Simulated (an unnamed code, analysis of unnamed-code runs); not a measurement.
## Mn2+ on a Ca site in CaF2: hyperfine coupling against experiment

Aim: the hyperfine coupling of the Mn2+ on a Ca site in CaF2, to be set beside the measurement. Set-up: PBE, 108-site cell, PBE lattice, 420 eV, k: the single point 1/4 1/4 1/4. The model is a cell of 108 host atoms with 1 Ca taken out and 1 Mn put in. The isotropic coupling follows from the spin density at the nucleus, the nuclear g-factor and the total spin. A larger cell tests how far the defect's images disturb the number.

Measured beforehand: 55Mn, isotropic, printed as —97.8 10^-4 cm^-1: -293.2 MHz, by EPR (“Electronic structure of transition-atom impurities in semiconductors: Substitutional 3d impurities in silicon”, 1983, A. Zunger and U. Lindefelt). The calculation is set beside it at the end.

Program: the unnamed code. Level of theory: plane-wave PAW DFT, PBE; relaxation of all atoms of a defect supercell. Results are calculated unless marked as measured.

**1. Set-up**

The cell holds 108 atoms: 35 Ca, 72 F and 1 Mn. Its edges and angles: a = 11.689 Å, b = 11.689 Å, c = 15.586 Å, α = 60.0°, β = 60.0°, γ = 60.0°. It derives from CaF2 (space group Fm-3m). Nearest the centre at fractional (0.667, 0.333, 0.500): Mn91 at 0.00 Å, F78 at 2.39 Å, F80 at 2.39 Å, F42 at 2.39 Å, F89 at 2.39 Å, F45 at 2.39 Å, F92 at 2.39 Å, F56 at 2.39 Å.

The host's primitive cell comes from a first run (plane-wave PAW DFT, PBE; relaxation of the host's cell and atoms): vectors of 3.896, 3.896 and 3.896 Å. That is 13.94 Å³ an atom, 2.7 % over the diffraction cell's volume. The supercell is built on it.

**2. Relaxation, charge 0**

Every later number rests on the structure around the defect, so the atoms are relaxed at the host's lattice first.

The input, relax/input.yaml:

```yaml
relax:
  f_tol: 0.02
  max_steps: 80
  escape_saddle: false
crystal:
  lattice:
    - [0.0, 8.26565281, 8.26565281]
    - [8.26565281, 0.0, 8.26565281]
    - [11.02087041, 11.02087041, 0.0]
  atoms:
    - { symbol: Ca, position: [0.0, 0.0, 0.0] }
    - { symbol: F, position: [0.083333333, 0.083333333, 0.0625] }
[... 2 atom lines left out ...]
    - { symbol: F, position: [0.083333333, 0.083333333, 0.3125] }
[... 1 atom line left out ...]
    - { symbol: Ca, position: [0.0, 0.0, 0.5] }
    - { symbol: F, position: [0.083333333, 0.083333333, 0.5625] }
    - { symbol: F, position: [0.25, 0.25, 0.6875] }
[... 6 atom lines left out ...]
    - { symbol: Ca, position: [0.0, 0.333333333, 0.25] }
    - { symbol: F, position: [0.083333333, 0.416666667, 0.3125] }
    - { symbol: F, position: [0.25, 0.583333333, 0.4375] }
    - { symbol: Ca, position: [0.0, 0.333333333, 0.5] }
[... 1 atom line left out ...]
    - { symbol: F, position: [0.25, 0.583333333, 0.6875] }
[... 20 atom lines left out ...]
    - { symbol: F, position: [0.583333333, 0.25, 0.4375] }
[... 1 atom line left out ...]
    - { symbol: F, position: [0.416666667, 0.083333333, 0.5625] }
    - { symbol: F, position: [0.583333333, 0.25, 0.6875] }
[... 1 atom line left out ...]
    - { symbol: F, position: [0.416666667, 0.083333333, 0.8125] }
[... 3 atom lines left out ...]
    - { symbol: F, position: [0.583333333, 0.583333333, 0.1875] }
[... 1 atom line left out ...]
    - { symbol: F, position: [0.416666667, 0.416666667, 0.3125] }
    - { symbol: F, position: [0.583333333, 0.583333333, 0.4375] }
    - { symbol: Ca, position: [0.333333333, 0.333333333, 0.5] }
    - { symbol: F, position: [0.416666667, 0.416666667, 0.5625] }
    - { symbol: F, position: [0.583333333, 0.583333333, 0.6875] }
    - { symbol: Ca, position: [0.333333333, 0.333333333, 0.75] }
    - { symbol: F, position: [0.416666667, 0.416666667, 0.8125] }
[... 5 atom lines left out ...]
    - { symbol: F, position: [0.416666667, 0.75, 0.3125] }
[... 1 atom line left out ...]
    - { symbol: Ca, position: [0.333333333, 0.666666667, 0.5] }
    - { symbol: F, position: [0.416666667, 0.75, 0.5625] }
    - { symbol: F, position: [0.583333333, 0.916666667, 0.6875] }
[... 5 atom lines left out ...]
    - { symbol: F, position: [0.916666667, 0.25, 0.1875] }
[... 1 atom line left out ...]
    - { symbol: F, position: [0.75, 0.083333333, 0.3125] }
    - { symbol: F, position: [0.916666667, 0.25, 0.4375] }
    - { symbol: Ca, position: [0.666666667, 0.0, 0.5] }
    - { symbol: F, position: [0.75, 0.083333333, 0.5625] }
    - { symbol: F, position: [0.916666667, 0.25, 0.6875] }
    - { symbol: Ca, position: [0.666666667, 0.0, 0.75] }
    - { symbol: F, position: [0.75, 0.083333333, 0.8125] }
[... 3 atom lines left out ...]
    - { symbol: F, position: [0.916666667, 0.583333333, 0.1875] }
    - { symbol: Ca, position: [0.666666667, 0.333333333, 0.25] }
    - { symbol: F, position: [0.75, 0.416666667, 0.3125] }
    - { symbol: F, position: [0.916666667, 0.583333333, 0.4375] }
    - { symbol: Mn, position: [0.666666667, 0.333333333, 0.5], spin: 5.0 }
    - { symbol: F, position: [0.75, 0.416666667, 0.5625] }
[... 1 atom line left out ...]
    - { symbol: Ca, position: [0.666666667, 0.333333333, 0.75] }
[... 5 atom lines left out ...]
    - { symbol: Ca, position: [0.666666667, 0.666666667, 0.25] }
    - { symbol: F, position: [0.75, 0.75, 0.3125] }
    - { symbol: F, position: [0.916666667, 0.916666667, 0.4375] }
    - { symbol: Ca, position: [0.666666667, 0.666666667, 0.5] }
[... 1 atom line left out ...]
    - { symbol: F, position: [0.916666667, 0.916666667, 0.6875] }
[... 2 atom lines left out ...]
    - { symbol: F, position: [0.916666667, 0.916666667, 0.9375] }
basis:
  ecutwfc: 420
  xc_grid: 2
hamiltonian:
  xc: pbe
kpoints:
  mp_grid: { grid: [1, 1, 1], shift: [0.25, 0.25, 0.25] }
magnetization:
  spin_polarized: true
  initial_magnetization: 5
  spin_locking: { lock_magnetization: hard }
scf:
  occupations: { method: fermi_dirac, width: 0.01 }
  max_iter: 120
output:
  forces: true
checkpoint:
  write: "../relax.run"
  compress: false
  write_wavefunctions: true
  write_every: 100000
```

On the command line:

```
> dft run input.yaml --threads 4 --pin off --max-ram 7536MiB --backend cpu --events-out ev --progress --plain --runs-dir out
```

Numbers of over 12 decimals in the logs are rounded to 6 here.

The program printed:

```text
[... repeated set-up lines and file paths are left out, and long positions are rounded to six places ...]
Engine: dft, aarch64-unknown-linux-gnu
Pseudopotentials: kind: paw
Pseudopotential: Ca, paw, valence charge 10, recommended cutoff 420 eV (normal), Ca.paw
Pseudopotential: F, paw, valence charge 7, recommended cutoff 420 eV (normal), F.paw
Pseudopotential: Mn, paw, valence charge 15, recommended cutoff 420 eV (normal), Mn.paw
Functional definition: PBE
  parameter kappa = 0.804
  parameter beta = 0.066725
  exchange = pbe_x(kappa = kappa, mu = beta*pi^2/3)
  correlation = pbe_c(beta = beta)
Crystal: 108 atoms, lattice volume = 1505.914 Å³
Basis set: ecut = 420 eV, 29551 PW (Γ), exchange–correlation on 160×160×216 points (8 copies of the dense FFT grid, shifted against one another)
Bands: 545, of which v1, the nominal top of the filled ones, is band 435 counted from 1 (434 counted from 0)
Symmetry: 4 space group operations
Space group: C2/m (ITA 12), of the structure as read, at distance tolerance 1.1e-4 Å
Magnetic group: BNS 12.58 (UNI 65), of the structure as read, at distance tolerance 1.1e-4 Å
k-points: 1
Non-local potential: Ca, projectors of the file, l = 0: 3, l = 1: 2, l = 2: 2
Non-local potential: F, projectors of the file, l = 0: 2, l = 1: 2, l = 2: 1
Non-local potential: Mn, projectors of the file, l = 0: 3, l = 1: 2, l = 2: 3, l = 3: 1
PAW form: soft (Blöchl's): semilocal exchange-correlation on the pseudo side does not see the compensation charge
PAW one-centre angular grid: Ca, 110 points (default); XC on 64 Gauss nodes
PAW one-centre angular grid: F, 110 points (default); XC on 64 Gauss nodes
PAW one-centre angular grid: Mn, 590 points (default); XC on 64 Gauss nodes
Initial density: superposition of atomic densities (chi_scale 0.1, normalization cell, long waves kept (reshape's long-wave potential 0.08 eV rms))
Starting moments: Σ|m| = 5 μB on 1 of 108 sites
Initial wavefunctions: pseudopotential atomic-orbital guess
Functional: x = pbe(κ = 0.804, μ = 0.219515), c = pbe(β = 0.066725)
SCF iter   1: F=—  HF=-126039.389060 eV  |F-HF|=—  |Δ(HF+E_count)|=         —  Δρ=1.39e-1 (↑8.11e-2 ↓1.39e-1)  dr2=6.93e2  dr2_m=2.80e1  M=5.000 μB ∫|m|=5.079 μB  β_m=0.30  ethr=3.10e-3  ⟨swp⟩=10.5  Hψ=6384  notcnv=0
preconditioner: auto → Kerker (q_TF=auto, 2.489 Å⁻¹)  [metal: Δε(μ)=0.009 eV  Ē_g=15.124 eV  σ=0.010 eV  W_gap=0.23  n_scr=404 (ndim 8)  ℏωp=26.9 eV  f_vac=0.000  D(μ)=52.72/eV (n_scr^D=418)]
spin=Collinear: Kerker preconditioning applied to the charge; magnetization (m = ρ↑ − ρ↓) channel mixes plain (no charge-response kernel on spin).
SCF iter   2: F=—  HF=-125943.223679 eV  |F-HF|=—  |Δ(HF+E_count)|=    9.62e1  Δρ=3.63e-2 (↑3.29e-2 ↓3.63e-2)  dr2=8.96e1  dr2_m=9.60e-1  M=5.000 μB ∫|m|=5.058 μB  β_m=0.31  ethr=3.10e-3  ⟨swp⟩=5.5  Hψ=2816  notcnv=0  defer=151
SCF iter   3: F=—  HF=-125921.937902 eV  |F-HF|=—  |Δ(HF+E_count)|=    2.13e1  Δρ=2.20e-2 (↑1.91e-2 ↓2.20e-2)  dr2=3.41e1  dr2_m=9.63e-1  M=5.000 μB ∫|m|=5.126 μB  β_m=0.51  ethr=3.10e-3  ⟨swp⟩=3.5  Hψ=2585  notcnv=0  defer=210
SCF iter   4: F=—  HF=-125910.569493 eV  |F-HF|=—  |Δ(HF+E_count)|=    1.14e1  Δρ=8.27e-3 (↑7.28e-3 ↓8.27e-3)  dr2=5.20e0  dr2_m=6.82e-2  M=5.000 μB ∫|m|=5.088 μB  β_m=0.58  ethr=3.10e-3  ⟨swp⟩=3.5  Hψ=1960  notcnv=0  defer=209
SCF iter   5: F=—  HF=-125909.654524 eV  |F-HF|=—  |Δ(HF+E_count)|=   9.15e-1  Δρ=3.13e-3 (↑3.13e-3 ↓3.06e-3)  dr2=5.79e-1  dr2_m=9.93e-4  M=5.000 μB ∫|m|=5.041 μB  β_m=0.77  ethr=5.99e-4  ⟨swp⟩=2.5  Hψ=2136  notcnv=0  defer=209
SCF iter   6: F=—  HF=-125909.904704 eV  |F-HF|=—  |Δ(HF+E_count)|=   2.50e-1  Δρ=1.34e-3 (↑1.33e-3 ↓1.34e-3)  dr2=7.90e-2  dr2_m=1.06e-3  M=5.000 μB ∫|m|=5.023 μB  β_m=0.73  ethr=6.67e-5  ⟨swp⟩=4.5  Hψ=1354  notcnv=0  defer=209
SCF iter   7: F=—  HF=-125909.942652 eV  |F-HF|=—  |Δ(HF+E_count)|=   3.79e-2  Δρ=5.50e-4 (↑5.13e-4 ↓5.50e-4)  dr2=1.46e-2  dr2_m=1.65e-4  M=5.000 μB ∫|m|=5.022 μB  β_m=0.79  ethr=9.09e-6  ⟨swp⟩=4.0  Hψ=1962  notcnv=0  defer=209
SCF iter   8: F=—  HF=-125909.964316 eV  |F-HF|=—  |Δ(HF+E_count)|=   2.17e-2  Δρ=1.59e-4 (↑1.59e-4 ↓1.58e-4)  dr2=1.60e-3  dr2_m=2.15e-5  M=5.000 μB ∫|m|=5.021 μB  β_m=0.86  ethr=1.68e-6  ⟨swp⟩=3.5  Hψ=1779  notcnv=0  defer=209
SCF iter   9: F=—  HF=-125909.970295 eV  |F-HF|=—  |Δ(HF+E_count)|=   5.98e-3  Δρ=3.36e-5 (↑3.36e-5 ↓3.15e-5)  dr2=5.14e-5  dr2_m=2.07e-7  M=5.000 μB ∫|m|=5.021 μB  β_m=0.93  ethr=1.84e-7  ⟨swp⟩=2.5  Hψ=1789  notcnv=0  defer=209
SCF iter  10: F=—  HF=-125909.970508 eV  |F-HF|=—  |Δ(HF+E_count)|=   2.13e-4  Δρ=3.07e-5 (↑3.07e-5 ↓3.07e-5)  dr2=3.18e-5  dr2_m=7.11e-9  M=5.000 μB ∫|m|=5.021 μB  β_m=0.74  ethr=1.15e-9  ⟨swp⟩=4.0  Hψ=3254  notcnv=0
SCF iter  11: F=-125909.970507 eV  HF=-125909.970506 eV  |F-HF|=6.29e-7  |Δ(HF+E_count)|=   1.86e-6  Δρ=4.27e-6 (↑4.27e-6 ↓3.66e-6)  dr2=5.70e-7  dr2_m=1.14e-8  M=5.000 μB ∫|m|=5.021 μB  ethr=1.15e-9  ⟨swp⟩=1.0  Hψ=2782  notcnv=0
SCF 1 converged in 11 iterations: F = -125909.970507 eV  dr2 = 5.70e-7
  greatest PAW one-centre occupation: 1.004 electrons in one spin orbital (limit 2), on the Mn atom at site 90 (counted from 0), in its partial waves of l = 1
relax step   1: F+E_penalty+E_count = -125909.97050651 eV  Δ(F+E_penalty+E_count) = +0.000e0 eV  max|allowed force component| = 2.265e-1 eV/Å  Δτ_max = 0.0000 Å  (11 SCF iters, dr2 threshold 1.00e-5 eV, accepted)
[... the SCF cycles and remarks between the steps are left out from here to the last step ...]
relax step   2: F+E_penalty+E_count = -125910.06884400 eV  Δ(F+E_penalty+E_count) = -9.834e-2 eV  max|allowed force component| = 4.991e-2 eV/Å  Δτ_max = 0.0702 Å  (6 SCF iters, dr2 threshold 3.21e-6 eV, accepted)
relax step   3: F+E_penalty+E_count = -125910.07559890 eV  Δ(F+E_penalty+E_count) = -6.755e-3 eV  max|allowed force component| = 2.422e-2 eV/Å  Δτ_max = 0.0092 Å  (7 SCF iters, accepted)
SCF iter   1: F=—  HF=-125910.075582 eV  |F-HF|=—  |Δ(HF+E_count)|=         —  Δρ=1.45e-4 (↑1.44e-4 ↓1.45e-4)  dr2=1.29e-3  dr2_m=2.43e-7  M=5.000 μB ∫|m|=5.021 μB  β_m=0.30  ethr=4.52e-7  ⟨swp⟩=6.0  Hψ=3344  notcnv=0  defer=209
SCF iter   2: F=—  HF=-125910.075307 eV  |F-HF|=—  |Δ(HF+E_count)|=   2.75e-4  Δρ=9.20e-5 (↑9.14e-5 ↓9.20e-5)  dr2=5.24e-4  dr2_m=8.20e-8  M=5.000 μB ∫|m|=5.021 μB  β_m=0.54  ethr=1.49e-7  ⟨swp⟩=1.0  Hψ=1254  notcnv=0  defer=209
SCF iter   3: F=—  HF=-125910.075124 eV  |F-HF|=—  |Δ(HF+E_count)|=   1.83e-4  Δρ=1.76e-5 (↑1.75e-5 ↓1.76e-5)  dr2=1.57e-5  dr2_m=1.92e-8  M=5.000 μB ∫|m|=5.021 μB  β_m=0.68  ethr=6.03e-8  ⟨swp⟩=2.0  Hψ=1341  notcnv=0  defer=209
SCF iter   4: F=—  HF=-125910.076716 eV  |F-HF|=—  |Δ(HF+E_count)|=   1.59e-3  Δρ=8.41e-6 (↑8.41e-6 ↓8.09e-6)  dr2=2.41e-6  dr2_m=1.43e-8  M=5.000 μB ∫|m|=5.021 μB  β_m=0.61  ethr=1.81e-9  ⟨swp⟩=2.0  Hψ=1749  notcnv=0  defer=209
SCF iter   5: F=—  HF=-125910.076716 eV  |F-HF|=—  |Δ(HF+E_count)|=   2.98e-7  Δρ=2.17e-6 (↑2.15e-6 ↓2.17e-6)  dr2=2.17e-7  dr2_m=3.24e-10  M=5.000 μB ∫|m|=5.021 μB  β_m=0.80  ethr=2.78e-10  ⟨swp⟩=2.0  Hψ=1750  notcnv=0  defer=209
SCF iter   6: F=-125910.076716 eV  HF=-125910.076716 eV  |F-HF|=1.01e-8  |Δ(HF+E_count)|=   1.67e-7  Δρ=7.30e-7 (↑7.30e-7 ↓6.59e-7)  dr2=2.07e-8  dr2_m=5.17e-10  M=5.000 μB ∫|m|=5.021 μB  ethr=1.15e-11  ⟨swp⟩=3.0  Hψ=2836  notcnv=0
SCF 4 converged in 6 iterations: F = -125910.076716 eV  dr2 = 2.07e-8
relax step   4: F+E_penalty+E_count = -125910.07671633 eV  Δ(F+E_penalty+E_count) = -1.117e-3 eV  max|allowed force component| = 6.137e-3 eV/Å  Δτ_max = 0.0027 Å  (6 SCF iters, accepted)
NSCF: frozen V_eff on 1 k-points
the band table was solved once a step of the walk had ended and its energy, with any forces and stress, was formed, with the checks that follow a solve (4070 applications of the Hamiltonian). They found nothing against the state; [...]
SCF converged after 6 iterations
Stability checked in part: among states of this total moment the steps that led to this state did not find it unstable. No probe was made; neither looks for a lower state of another moment (fixed_total_moment; see scf.lower_state_search)
Magnetization: 5.0000 μB (437.0000 up, 432.0000 down)
Absolute magnetization: 5.0205 μB (∫|ρ↑−ρ↓|, with the PAW one-centre terms)
Spin contamination: 0.0040 ħ² per cell (⟨S²⟩ above its minimum at these occupations)
Per-site moments (μB) at R_I (Å): [(1.8111479646587192e-7, 0.984179), (8.614525847964027e-7, 0.984757), (1.0342605730584755e-5, 0.984505), [... 105 left out ...]
Free energy (F): -125910.076716 eV
Harris-Foulkes:  -125910.076716 eV  (|F-HF|=1.01e-8)
Internal energy: -125910.076716 eV  (E = F + TS)
E sigma→0 (E₀):  -125910.076716 eV
Fermi energy:    7.136372 (↑ 7.733128, ↓ 5.996139) eV
--- Per-component energies (eV) ---
  E_band       = -7171.034693
  E_kinetic    = 24963.253923
  E_local      = -67234.722696  (includes V_loc(G=0)·N_el)
  E_nonlocal   = 7753.492717
  E_hartree    = 24129.953325
  E_xc         = -10726.404081
  E_vxc        = -13582.538927  (∫ρ·V_xc dr)
  E_paw        = -45791.568905  (= ΣΔE_a)
  E_vpaw       = -7330.580934  (= ΣTr[D̂ρ^β])
  E_aug_tail   = 0.147163  (compensation charges beyond the density's cutoff)
  E_ewald      = -59004.228162
  E_smearing   = -0.000000  (= −TS)
  E_closure    = 0.000000  (closes the sum)
  Σ components = -125910.076716   (vs F -125910.076716, Δ=0.00e0)
--- Forces (eV/Å), atoms counted from 1 ---
  atom   1  Ca     0.00405708    -0.00405708    -0.00000000
  atom   2  F      0.00129885     0.00326419    -0.00449326
  [... 4 atoms left out ...]
  atom   7  Ca     0.00161341    -0.00161341    -0.00000000
  [... 34 atoms left out ...]
  atom  42  F      0.00266282     0.00266282     0.00355217
  [... 2 atoms left out ...]
  atom  45  F     -0.00266488    -0.00266488     0.00223223
  [... 8 atoms left out ...]
  atom  54  F     -0.00300928     0.00287046    -0.00284179
  [... 1 atom left out ...]
  atom  56  F     -0.00287046     0.00300928     0.00284179
  [... 21 atoms left out ...]
  atom  78  F      0.00287046    -0.00300928    -0.00284179
  [... 1 atom left out ...]
  atom  80  F      0.00300928    -0.00287046     0.00284179
  [... 8 atoms left out ...]
  atom  89  F      0.00266488     0.00266488    -0.00223223
  [... 1 atom left out ...]
  atom  91  Mn     0.00000000     0.00000000     0.00000000
  atom  92  F     -0.00266282    -0.00266282    -0.00355217
  [... 16 atoms left out ...]
  max |Σ_I F_I| component: 5.64e-18 eV/Å
--- Band table (eV) ---
  k-point 0 ↑: bands = ["-74.6685", "-43.4241", "-43.4240", "-43.4240", [... 537 left out ...] "13.0019", "13.0046", "13.0353", "13.0561"]
  k-point 0 ↓: bands = ["-69.5550", "-38.4064", "-38.4064", "-38.4064", [... 537 left out ...] "13.0058", "13.0105", "13.0483", "13.0599"]
--- Relaxed structure (4 steps of the walk, 4 accepted, 0 SCFs on fresh bases) ---
  F+E_penalty+E_count = -125910.07671633 eV   max|allowed force component| = 6.137e-3 eV/Å
  atoms:
    - { symbol: Ca, position: [-6.058594611970276e-5, 6.058594611971279e-5, 0] }
    - { symbol: F, position: [0.083129, 0.083385, 0.062836] }
    [... 4 atoms left out ...]
    - { symbol: Ca, position: [-0.001538, 0.001538, 0.500000] }
    [... 34 atoms left out ...]
    - { symbol: F, position: [0.585464, 0.252131, 0.439177] }
    [... 2 atoms left out ...]
    - { symbol: F, position: [0.585558, 0.252225, 0.682488] }
    [... 8 atoms left out ...]
    - { symbol: F, position: [0.585475, 0.576827, 0.439177] }
    [... 1 atom left out ...]
    - { symbol: F, position: [0.423173, 0.414525, 0.560823] }
    [... 21 atoms left out ...]
    - { symbol: F, position: [0.910160, 0.252141, 0.439177] }
    [... 1 atom left out ...]
    - { symbol: F, position: [0.747859, 0.089840, 0.560823] }
    [... 8 atoms left out ...]
    - { symbol: F, position: [0.747775, 0.414442, 0.317512] }
    [... 1 atom left out ...]
    - { symbol: Mn, position: [0.666667, 0.333333, 0.500000] }
    - { symbol: F, position: [0.747869, 0.414536, 0.560823] }
    [... 16 atoms left out ...]
```

It took 3.8 min on 4 threads of Arm Neoverse V1, shared host; peak memory 6 GiB; 15 min of CPU time.

(Continued in part 2 of 2.)

[Logs are printed without paths, hosts, clocks, repeated set-up lines and the standing remarks that a program may print on its own settings, such as how far it seeks lower states.]

[Hosts, paths, dates, database ids (printed as entryN), source tags and the programs' standing remarks are cut or masked in the printed files.]

[For some hosts the program warned that the k-mesh of the response run may be too coarse for force constants and the static dielectric constant; such warnings are not shown here.]
